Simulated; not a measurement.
## BAs: converging an optical spectrum

Which mesh, basis and number of bands does the spectrum of BAs need?

Main program and level: unnamed code; DFT, PBE, plane-wave PAW, default files, scalar-relativistic, independent-particle optical response without local fields.

## Step 1: Set-up

Symmetry: F-43m, No. 216, cubic system. The conventional cell has a = 4.777 Å, b = 4.777 Å, c = 4.777 Å, α = 90.00°, β = 90.00°, γ = 90.00°. Nearest to As lie 4 B at 2.07 Å. Nearest to B lie 4 As at 2.07 Å. Farther neighbours are not listed.

## Step 2: Ground state and bands

The self-consistent density comes first; it also tells whether there is a gap, which decides the occupations and the need for a Drude term.

Input file input.yaml:

```yaml
crystal:
  lattice:
    - [0.0, 2.3885, 2.3885]
    - [2.3885, 0.0, 2.3885]
    - [2.3885, 2.3885, 0.0]
  atoms:
    - { symbol: As, position: [0.75, 0.75, 0.75] }
    - { symbol: B, position: [0.0, 0.0, 0.0] }
kpoints:
  mp_grid: { grid: [8, 8, 8] }
  band_path:
    path:
      - [[0.0, 0.0, 0.0], [0.5, 0.0, 0.5], [0.5, 0.25, 0.75], [0.375, 0.375, 0.75], [0.0, 0.0, 0.0], [0.5, 0.5, 0.5], [0.625, 0.25, 0.625], [0.5, 0.25, 0.75], [0.5, 0.5, 0.5], [0.375, 0.375, 0.75]]
      - [[0.625, 0.25, 0.625], [0.5, 0.0, 0.5]]
    npoints: 5
scf:
  occupations: { method: fermi_dirac, width: 0.05 }
  n_extra_bands: 6
hamiltonian:
  xc: pbe
  pseudopotentials: { kind: paw }
output:
  forces: true
  stress: true
  populations: true
  write_bands: true
```

The run is started by

```
$ dft run input.yaml --threads 4 --pin off --max-ram 8192MiB --backend cpu --events-out ev --progress --plain --runs-dir out
```

Log:

```text
[...]
Crystal: 2 atoms, lattice volume = 27.252 Å³
Basis set: ecut = 420 eV, 531 PW (Γ), exchange–correlation on 48×48×48 points (8 copies of the dense FFT grid, shifted against one another)
Bands: 15, of which v1, the nominal top of the filled ones, is band 9 counted from 1 (8 counted from 0)
[...]
Space group: F-43m (ITA 216), of the structure as read, at distance tolerance 3.0e-5 Å
k-points: 29 of 512 (time reversal used)
[...]
preconditioner: auto → none  [insulator: Δε(μ)=1.198 eV  Ē_g=14.631 eV  σ=0.050 eV  W_gap=1.00  n_scr=8 (ndim 8)  ℏωp=20.1 eV  f_vac=0.001  D(μ)=0.00/eV (n_scr^D=0)  ε∞_Penn≈2.9]
[...]
SCF 1 converged in 6 iterations: F = -5012.098095 eV  dr2 = 3.00e-8
[...]
SCF converged after 6 iterations
Free energy (F): -5012.098095 eV
[...]
Fermi energy:    11.707808 eV
[...]
```

Elapsed: 0.7 s, on 4 threads of Arm Neoverse V2, shared host; peak memory 0.29 GiB; 2.2 s of CPU time.

There is a gap, 1.18 eV on the path, so no carriers' term is needed. The cell is left with a pressure of 2.8 GPa, as it stands unrelaxed at this level.

## Step 3: Spectrum

The spectrum is a sum over vertical transitions between filled and empty bands at the fixed density, so many empty bands are needed.

input.yaml, the sections that differ from step 2:

```yaml
kpoints:
  mp_grid: { grid: [8, 8, 8] }
scf:
  occupations: { method: fixed }
output:
  optics:
    e_range: [0, 15]
    de: 0.05
    sigma: 0.15
    nscf_kmesh: { grid: [12, 12, 12] }
    bands: { spectra_wanted_up_to: 15 }
# crystal, hamiltonian: as in step 2
```

Log:

```text
[...]
Crystal: 2 atoms, lattice volume = 27.252 Å³
Basis set: ecut = 420 eV, 531 PW (Γ)
Bands: 13, of which v1, the nominal top of the filled ones, is band 9 counted from 1 (8 counted from 0)
[...]
k-points: 29 of 512 (time reversal used)
[...]
SCF 1 converged in 8 iterations: F = -5012.098094 eV  dr2 = 4.41e-12
[...]
SCF converged after 8 iterations
Free energy (F): -5012.098094 eV
[...]
Fermi energy:    11.126702 eV
[...]
(head of the table of spectra)
# eps_inf(xx yy zz) = 10.102189 10.102189 10.102189
# eps_inf_bands = all
# eps_inf_summed_bands(xx yy zz) = 10.056276 10.056276 10.056276
# eps_inf_completed(xx yy zz) = 10.102189 10.102189 10.102189
# k_sum = mesh_cells
# eps2_relative_error = 0.0013
# eps_inf_relative_error = 0.0039
# f_sum_n_eff(xx yy zz) = 8.220646 8.220646 8.220646 of n_electrons = 18.000000
# f_sum_n_eff_momentum_only(xx yy zz) = 8.164749 8.164749 8.164749
# n_bands = 21
# n_bands_set_by = photon_energy
# valid_up_to_ev = 24.254873
# evaluated_top_ev = 66.400000
# all_electron_strengths = true
# band_completion = completed
# lanczos_steps = 5
# wanted_up_to_ev = 15.000000
# change_inside_cells = 0.0001 (estimated)
```

Wall time 5.6 s (4 threads); peak memory 0.52 GiB.

The Im ε, any direction by photon energy; read off at these points:

photon energy (eV), Im ε, any direction and a bar:
```
     2.50        0.0 
     3.00        0.0 
     3.50        3.8 ###
     4.00        8.7 ######
     4.50       14.9 ##########
     5.00       17.8 ############
     5.50       38.5 ###########################
     5.60       43.2 ##############################
     6.00       19.8 ##############
     6.50       14.8 ##########
     7.00       11.3 ########
     7.50        8.5 ######
     8.00        6.0 ####
     8.50        4.5 ###
     9.00        3.4 ##
     9.50        2.7 ##
    10.00        2.2 ##
    10.50        1.7 #
    11.00        1.9 #
    11.50        1.6 #
    12.00        1.3 #
    12.50        1.2 #
    13.00        1.2 #
    13.50        1.0 #
    14.00        0.9 #
    14.50        0.8 #
    15.00        0.7 #
```

The Im ε, any direction has its highest peak at 5.6 eV. 

## Step 4: K-mesh of the sum at mesh points

A plain sum over mesh points converges slowly, because sharp features of the joint density of states are sampled at few places.

input.yaml, as its differences from that of step 3:

```diff
@@ -20,3 +20,4 @@
     sigma: 0.15
-    nscf_kmesh: { grid: [12, 12, 12] }
+    nscf_kmesh: { grid: [5, 5, 5] }
+    kdotp_interpolation: "off"
     bands: { spectra_wanted_up_to: 15 }
```

The other runs of the series differ from it in this setting alone.

```csv
k-mesh of the sum at mesh points,"electronic dielectric constant ε∞, mean over x, y and z (by symmetry where fewer were run)",against the last (%),curve against the last (%),time,memory (GiB)
5×5×5,12.87,+27.43,89.8,1.4 s,0.28
6×6×6,11.58,+14.58,67.1,1.4 s,0.28
9×9×9,10.33,+2.23,39.2,1.8 s,0.29
12×12×12,10.14,+0.34,30.2,2.4 s,0.32
16×16×16,10.11,+0.03,26.3,3.6 s,0.37
21×21×21,10.1,+0.00,0.0,6.1 s,0.47
```

The curve's departure is the area between Im ε of a run and of the last, over the area under the last, as far as both reach. Times are for 4 threads of Arm Neoverse V2, shared host.

The Im ε has structure finer than the step of the table below, so its rows give means over 0.5 eV, whole bins alone (the curve runs from 0 to 15 eV). Peaks (eV: height): 5×5×5 3.30: 14.9, 4.10: 53.1, 5.55: 102, 6.55: 20.6; 12×12×12 5.55: 50.7, 6.55: 31.3; 21×21×21 5.55: 38.4, 6.80: 18.4.

The runs together. Table of Im ε by photon energy; means over each step:

```csv
photon energy (eV),5×5×5,12×12×12,21×21×21
2.5,0,0,0
3.0,3.13,0.232,0.123
3.5,4.95,3.70,3.68
4.0,26.6,9.93,8.59
4.5,19.4,13.3,14.4
5.0,20.7,18.3,18.5
5.5,68.8,36.1,32.1
6.0,7.81,13.0,23.6
6.5,12.3,24.3,13.2
7.0,0.678,10.0,13.4
7.5,3.49,7.16,7.08
8.0,0.869,4.74,6.75
8.5,3.47,3.63,4.20
9.0,4.68,5.42,3.47
9.5,2.30,2.98,2.84
10.0,4.51,2.17,2.10
10.5,4.68,1.16,1.81
11.0,3.97,1.54,1.94
11.5,1.13,1.88,1.42
12.0,2.01,1.43,1.51
12.5,0.563,1.36,1.14
13.0,0.952,0.900,1.16
13.5,0.584,1.06,1.07
14.0,0.179,1.12,0.862
14.5,0.144,0.576,0.768
```

From 12×12×12 on, the result stays within 1 % of the last run, at 40 % of its time. The curve still moves by 26 % between the last two runs.

## Step 5: K-mesh with k·p interpolation

Interpolation inside the mesh's cells should converge on much coarser meshes.

input.yaml, as its differences from that of step 4:

```diff
@@ -20,4 +20,3 @@
     sigma: 0.15
-    nscf_kmesh: { grid: [5, 5, 5] }
-    kdotp_interpolation: "off"
+    nscf_kmesh: { grid: [6, 6, 6] }
     bands: { spectra_wanted_up_to: 15 }
```

The other runs of the series differ from it in this setting alone.

```csv
k-mesh with k·p interpolation,"electronic dielectric constant ε∞, mean over x, y and z (by symmetry where fewer were run)",against the last (%),main peak (eV),curve against the last (%),time,memory (GiB)
6×6×6,10.1,-0.02,5.59,0.2,2 s,0.43
10×10×10,10.1,-0.01,5.59,0.0,4.2 s,0.48
12×12×12,10.1,-0.01,5.59,0.0,5.6 s,0.52
18×18×18,10.1,+0.00,5.59,0.0,9.1 s,0.66
```

Times are for 4 threads of Arm Neoverse V2, shared host.

The runs together. Table of Im ε by photon energy; read off at these points:

```csv
photon energy (eV),6×6×6,12×12×12,18×18×18
2.50,0,0,0
3.00,0.00680,0.00700,0.00715
3.50,3.83,3.85,3.85
4.00,8.72,8.67,8.67
4.50,14.9,14.9,14.9
5.00,17.8,17.8,17.8
5.50,38.4,38.5,38.5
5.60,43.1,43.2,43.2
6.00,19.8,19.8,19.8
6.50,14.7,14.8,14.8
7.00,11.3,11.3,11.3
7.50,8.49,8.49,8.49
8.00,5.98,5.96,5.96
8.50,4.47,4.46,4.46
9.00,3.42,3.43,3.43
9.50,2.73,2.73,2.73
10.00,2.23,2.22,2.22
10.50,1.74,1.73,1.73
11.00,1.9,1.90,1.90
11.50,1.59,1.59,1.59
12.00,1.32,1.32,1.32
12.50,1.24,1.24,1.24
13.00,1.16,1.17,1.17
13.50,1.01,1.01,1.01
14.00,0.884,0.880,0.880
14.50,0.795,0.797,0.797
15.00,0.744,0.744,0.744
```

Even the cheapest run, 6×6×6, lies within 1 % of the last. The whole curve is within 5 % from 6×6×6 on.

## Step 6: Number of bands

Each empty band adds transitions at higher energy and a little to the static response.

input.yaml, as its differences from that of step 5:

```diff
@@ -20,3 +20,3 @@
     sigma: 0.15
-    nscf_kmesh: { grid: [6, 6, 6] }
-    bands: { spectra_wanted_up_to: 15 }
+    nscf_kmesh: { grid: [12, 12, 12] }
+    bands: { spectra_wanted_up_to: 6 }
```

The other runs of the series differ from it in this setting alone.

```csv
number of bands,ε∞ from the summed bands alone,against the last (%),main peak (eV),time,memory (GiB)
14 bands,9.947,-1.32,5.59,4.2 s,0.45
17 bands,10.04,-0.44,5.59,5.1 s,0.49
21 bands,10.06,-0.23,5.59,5.6 s,0.52
30 bands,10.07,-0.11,5.59,7.5 s,0.56
44 bands,10.08,+0.00,5.59,12 s,0.65
```

Times are for 4 threads of Arm Neoverse V2, shared host.

The runs together. Im ε, 14 bands = 21 bands = 44 bands against photon energy; read off at these points:

```csv
photon energy (eV),"Im ε, 14 bands = 21 bands = 44 bands"
2.750,0
3.000,0.00697
3.250,0.909
3.500,3.85
3.750,6.16
4.000,8.67
4.250,11.4
4.500,14.8
4.750,16.6
5.000,17.8
5.250,21.1
5.500,38.5
5.600,43.2
5.750,33.1
6.000,19.8
6.250,15.5
6.500,14.8
6.750,13.7
```

From 17 bands on, the result stays within 1 % of the last run, at 43 % of its time. With the program's estimate for the higher bands added, the runs give 10.10 to 10.11, so the estimate removes most of this error.

## Step 7: Basis size

The basis has to describe filled and empty states alike.

input.yaml, as its differences from that of step 6:

```diff
@@ -15,2 +15,4 @@
   pseudopotentials: { kind: paw }
+basis:
+  ecutwfc: 230.0
 output:
@@ -21,2 +23,2 @@
     nscf_kmesh: { grid: [12, 12, 12] }
-    bands: { spectra_wanted_up_to: 6 }
+    bands: { spectra_wanted_up_to: 15 }
```

The other runs of the series differ from it in this setting alone.

```csv
basis size,"electronic dielectric constant ε∞, mean over x, y and z (by symmetry where fewer were run)",against the last (%),main peak (eV),curve against the last (%),time,memory (GiB)
230 eV,10,-1.00,5.66,6.2,4.5 s,0.49
290 eV,10.1,+0.01,5.60,0.6,4.8 s,0.5
360 eV,10.1,+0.01,5.59,0.1,5.4 s,0.51
420 eV,10.1,-0.01,5.59,0.0,5.6 s,0.52
520 eV,10.1,-0.00,5.59,0.0,6.7 s,0.53
670 eV,10.1,+0.00,5.59,0.0,7.9 s,0.56
```

Times are for 4 threads of Arm Neoverse V2, shared host.

Even the cheapest run, 230 eV, lies within 1 % of the last. The whole curve is within 5 % from 290 eV on.

## Step 8: K-mesh of the static perturbation run

This series holds local fields and the functional's kernel, unlike the sums above. Perturbation theory needs no empty bands, but the field response converges with the mesh more slowly than the energy.

input.yaml, the sections that differ from step 7:

```yaml
kpoints:
  mp_grid: { grid: [5, 5, 5] }
dielectric:
  field_mesh: kpoints
# crystal, scf, hamiltonian: as in step 7
# basis: removed
# output: removed
```

The other runs of the series differ from it in this setting alone.

```csv
k-mesh of the static perturbation run,"electronic dielectric constant ε∞, mean over x, y and z (by symmetry where fewer were run)",against the last (%),time,memory (GiB)
5×5×5,8.799,-9.55,1.5 s,0.31
6×6×6,9.18,-5.64,1.6 s,0.33
8×8×8,9.559,-1.73,2.7 s,0.37
11×11×11,9.728,+0.00,6 s,0.49
```

Times are for 4 threads of Arm Neoverse V2, shared host.

The last two runs still differ by 1.7 %, so the k-mesh of the static perturbation run isn't converged to 1 % within this series.

## Step 9: Summary of results

```yaml
k_mesh_of_the_sum_at_mesh_points: 12×12×12 (10.14, 2.4 s)
k_mesh_with_k_p_interpolation: 6×6×6 (10.10, 2 s)
number_of_bands: 17 bands (10.04, 5.1 s)
basis_size: 230 eV (10.00, 4.5 s)
k_mesh_of_the_static_perturbation_run: not converged (9.728, 6 s)
```

**Reading.** Settings that hold the static response within 1 %: k-mesh of the sum at mesh points: 12×12×12; number of bands (summed bands alone): 17 bands; basis size: 230 eV; k-mesh with k·p interpolation: 6×6×6. Not converged here: k-mesh of the static perturbation run. The static response is most sensitive to the k-mesh of the sum at mesh points, where the cheapest run is off by 27.4 %. For the whole curve within 5 %: k-mesh with k·p interpolation: 6×6×6; basis size: 290 eV. Converging each setting alone doesn't prove that they hold together. Convergence concerns the numerics only. In the base spectrum excitons and phonon-assisted transitions are missing, and so are local fields; PBE gaps are as a rule too small, which pulls the onset down and ε∞ up. In the base run ε includes the program's bounded estimate of what the bands above those summed add.

[Logs are printed without paths, hosts, clocks, repeated set-up lines and the standing remarks that a program may print on its own settings, such as how far it seeks lower states.]

[Hosts, paths, dates, database ids (printed as entryN), source tags and the programs' standing remarks are cut or masked in the printed files.]
